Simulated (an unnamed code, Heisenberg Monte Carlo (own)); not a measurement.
# CrTe: the spin model worked by hand

Task: from a short table of exchange couplings for CrTe, derive the molecular field and what follows from it.

Program: the unnamed code. Level of theory: PBEsol with U = 3.5 eV on Cr d; plane-wave spin-polarised DFT, collinear, default PAW files, exchange couplings from one run's states. Results are calculated unless marked as measured.

**What experiment says.**

“Strong intrinsic room-temperature ferromagnetism in freestanding non-van der Waals ultrathin 2D crystals” (2021, pmc:8478980) reports for CrTe, NiAs-type hexagonal, by vibrating sample magnetometry (bulk CrTe grown from CrCl3 and Te): ordering temperature (Curie temperature, bulk) about 343 K.

In doubt: couplings from runs with rigid moments are approximate, which bears on exchange couplings and what follows from them.

**1. Starting point**

The structure is hexagonal, space group P6_3/mmc (No. 194). The conventional cell has a = 3.981 Å, b = 3.981 Å, c = 6.211 Å, α = 90.00°, β = 90.00°, γ = 120.00°. Nearest to Cr lie 6 Te at 2.77 Å and 2 Cr at 3.11 Å. Nearest to Te lie 6 Cr at 2.77 Å. Farther neighbours and most contacts between anions are not listed.

**2. Given**

The input, input.yaml:

```yaml
crystal:
  lattice:
    - [3.981, 0.0, 0.0]
    - [-1.9905, 3.4476471325, 0.0]
    - [0.0, 0.0, 6.211]
  atoms:
    - { symbol: Cr, position: [0.0, 0.0, 0.0], spin: 3.9 }
    - { symbol: Cr, position: [0.0, 0.0, 0.5], spin: 3.9 }
    - { symbol: Te, position: [0.3333333333, 0.6666666667, 0.25] }
    - { symbol: Te, position: [0.6666666667, 0.3333333333, 0.75] }
magnetization:
  spin_polarized: true
kpoints:
  mp_grid: { grid: [8, 8, 6] }
  band_path:
    path:
      - [0.0, 0.0, 0.0]
      - [0.5, 0.0, 0.0]
      - [0.3333333333, 0.3333333333, 0.0]
      - [0.0, 0.0, 0.0]
      - [0.0, 0.0, 0.5]
      - [0.5, 0.0, 0.5]
      - [0.3333333333, 0.3333333333, 0.5]
    npoints: 11
hamiltonian:
  xc: pbesol
  hubbard:
    sites: [{ species: Cr, l: d, u_eff: 3.5, starting_ns: occupation_matrices }]
scf:
  occupations: { method: fermi_dirac, width: 0.1 }
  lower_state_search: "off"
output:
  write_bands: true
  eigenstates:
    nscf_kmesh: { grid: [10, 10, 6] }
    top_band: c45
    exchange_couplings: { magnetic: [{ species: Cr }] }
checkpoint:
  read: ground.run
```

Started as:

```sh
> dft run input.yaml --threads 2 --pin off --max-ram 5120MiB --backend cpu --events-out ev --progress --plain --runs-dir out
```

Numbers of over 12 decimals in the logs are rounded to 6 here.

The program printed:

```text
[...]
k-point 1 ↑: bands = [... 26 lower, 9.7065, 9.7065, 10.5291, 10.5291, 11.5516, 12.3122, 12.5935, 12.5935, ... 7 higher]
  k-point 2 ↑: bands = [... 26 lower, 9.6559, 9.6559, 10.1630, 10.1630, 11.1683, 11.3529, 13.2671, 13.2671, ... 7 higher]
  k-point 39 ↓: bands = [... 26 lower, 15.5683, 15.5683, 16.2852, 16.2852, 16.7741, 16.7741, 17.0543, 17.0543, ... 7 higher]
Occupation matrices written to <dir>
[key lines of the parts left out:]
SCF converged after 10 iterations
Magnetization: 8.0006 μB (34.0003 up, 25.9997 down)
Free energy (F): -20498.259692 eV
Fermi energy:    12.999194 eV
```

Run time: 13 min. Hardware: 2 threads of Arm Neoverse V2, shared host; peak memory 1.9 GiB; 25 min of CPU time.

This run about the ferromagnetic state, at constrained moments, gave the couplings below. The convention is E = −Σ J_ij e_i·e_j over ordered pairs of unit vectors, so every pair counts twice and J > 0 favours parallel moments. The Cr atoms that carry the moments see the same couplings, so one of them stands for all; s is +1 for neighbours whose moment is parallel in this state and −1 for opposed ones.

| distance (Å) | neighbours z | s | J (meV) |
| --- | --- | --- | --- |
| 3.11 | 2 | +1 | -11.5 |
| 3.98 | 6 | +1 | 3.02 |
| 5.05 | 12 | +1 | 5.73 |
| 6.21 | 2 | +1 | 1.13 |
| 6.90 | 6 | +1 | 0.0944 |
| 7.38 | 12 | +1 | 0.877 |
| 7.56 | 12 | +1 | 0.461 |
| 7.96 | 6 | +1 | 0.258 |
| 8.55 | 12 | +1 | 0.165 |
| 9.28 | 6 | +1 | 0.123 |
| 9.28 | 6 | +1 | 1.62 |
| 9.32 | 2 | +1 | 0.152 |
| 10.10 | 12 | +1 | 0.242 |

Shells beyond 10.10 Å are left out: from this cut on the running sum stays, over the next shells, within 2.5 % of the sum out to 11.6 Å, so closeness to the program's value is partly built in; the exercise shows the formula.

**3. Mean-field temperature**

In mean field each spin sees h = 2 J₀ m along its own direction, with J₀ = Σ z s J (the 2 comes from counting each pair twice). For classical unit spins m = coth x − 1/x with x = h/k_BT, which is x/3 for small x, so order sets in at k_BT = 2 J₀/3.

| distance (Å) | z × s × J | term (meV) | running J₀ (meV) | 2 J₀/3k_B (K) |
| --- | --- | --- | --- | --- |
| 3.11 | 2 × (+1) × (-11.5) | -23 | -23 | -178 |
| 3.98 | 6 × (+1) × (3.02) | 18.1 | -4.88 | -37.8 |
| 5.05 | 12 × (+1) × (5.73) | 68.8 | 63.9 | 494 |
| 6.21 | 2 × (+1) × (1.13) | 2.26 | 66.1 | 512 |
| 6.90 | 6 × (+1) × (0.0944) | 0.566 | 66.7 | 516 |
| 7.38 | 12 × (+1) × (0.877) | 10.5 | 77.2 | 598 |
| 7.56 | 12 × (+1) × (0.461) | 5.53 | 82.8 | 640 |
| 7.96 | 6 × (+1) × (0.258) | 1.55 | 84.3 | 652 |
| 8.55 | 12 × (+1) × (0.165) | 1.98 | 86.3 | 668 |
| 9.28 | 6 × (+1) × (0.123) | 0.738 | 87.0 | 673 |
| 9.28 | 6 × (+1) × (1.62) | 9.72 | 96.7 | 749 |
| 9.32 | 2 × (+1) × (0.152) | 0.304 | 97.1 | 751 |
| 10.10 | 12 × (+1) × (0.242) | 2.90 | 100.0 | 773 |

With k_B = 0.08617 meV/K: T = 2 × 99.96 / (3 × 0.08617) = 773 K. The program, summing all shells, gives 773 K.

**4. A check against total energies**

The energy of a collinear order is −Σ z s J a spin, with the signs s of that order. Summed by program over every pair out to 11.6 Å, against the free energies of self-consistent runs at a smearing of 0.1 eV (meV a magnetic atom, above «ferro ++»; q in fractions of the reciprocal vectors of the smallest cell):

| typed order | from the couplings | self-consistent | largest moment (μB) |
| --- | --- | --- | --- |
| antiferro q=(0,0,1/2) +−+− | 107 | 134 | 3.83 |
| antiferro q=(0,1/2,0) +−+− | 154 | 197 | 3.80 |
| antiferro +− | 110 | 265 | 3.81 |

**5. Outcome**

* J₀ from the table: 100.0 meV
* mean-field temperature by hand: 773 K
* mean-field temperature of the program: 773 K

The table gives J₀ = 100.0 meV and a mean-field temperature of 773 K, 0.040 % from the program's value. Summed by distance, the neighbours at 5.05 Å support the order most, with 68.8 meV. The negative terms, 1 of 13, work against the order and lower J₀ by 23 meV together. The couplings miss the energies of the other orders by up to 58 %; leaving out the last 1 Å of pairs moves the sums by up to 2.21 meV. Fluctuations lower the estimate: 682 K by Tyablikov, 623 K by Monte Carlo (own code), smoothed heat-capacity peak and 689 K by its susceptibility peak, against 773 K in mean field. Possible causes of the miss against experiment: the U used is a customary value.

**Limits.** The temperatures are classical; quantum spins would order higher and widen every miss. On simple test lattices, Monte Carlo cells of this size put the heat-capacity peak about 5 % under the transition. In sibling runs with other settings (strain and the kind of rotation; 1 of 3 at rigid moments) the mean-field temperature, where this order stays the lowest by its couplings, runs from 617 to 852 K. This exercise is set only for crystals whose listed pairs give the program's mean-field value within 4 %, so that agreement is no test of the method. Temperatures are for classical spins of fixed length. The cell is a database entry; whether it is the phase that this substance takes at low temperature was not checked, so the results belong to this structure alone. The program's own search for lower states was off in the run that this rests on. This state has no gap, for one spin at least. Whether the real crystal is a metal was not checked: correlation or a distortion that this level or cell lacks can open a gap in such compounds, and a U can create order in a metal.

Comparison with the measured values:

| quantity | measured | mean field, by hand | Tyablikov | Monte Carlo (own code), smoothed heat-capacity peak | its susceptibility peak |
| --- | --- | --- | --- | --- | --- |
| ordering temperature (K) | 343 | 773 (+125.5 %) | 682 (+98.9 %) | 623 (+81.6 %) | 689 (+100.8 %) |

Measured values from pmc:8478980 (2021).

How well it matches: For the ordering temperature, of the levels listed nearest comes Monte Carlo (own code), smoothed heat-capacity peak (+81.6 %) and farthest mean field, by hand (+125.5 %). No cell relaxation is part of this session.

[Logs and program files are shortened in this print: banners, set-up blocks, solver, clock and traceback lines can be left out without a mark of their own.]

[Logs are printed without paths, hosts, clocks, repeated set-up lines and the standing remarks that a program may print on its own settings, such as how far it seeks lower states.]

[Hosts, paths, dates, database ids (printed as entryN), source tags and the programs' standing remarks are cut or masked in the printed files.]

[Where a cell is said to come from a database of computed structures, the database is the Materials Project.]
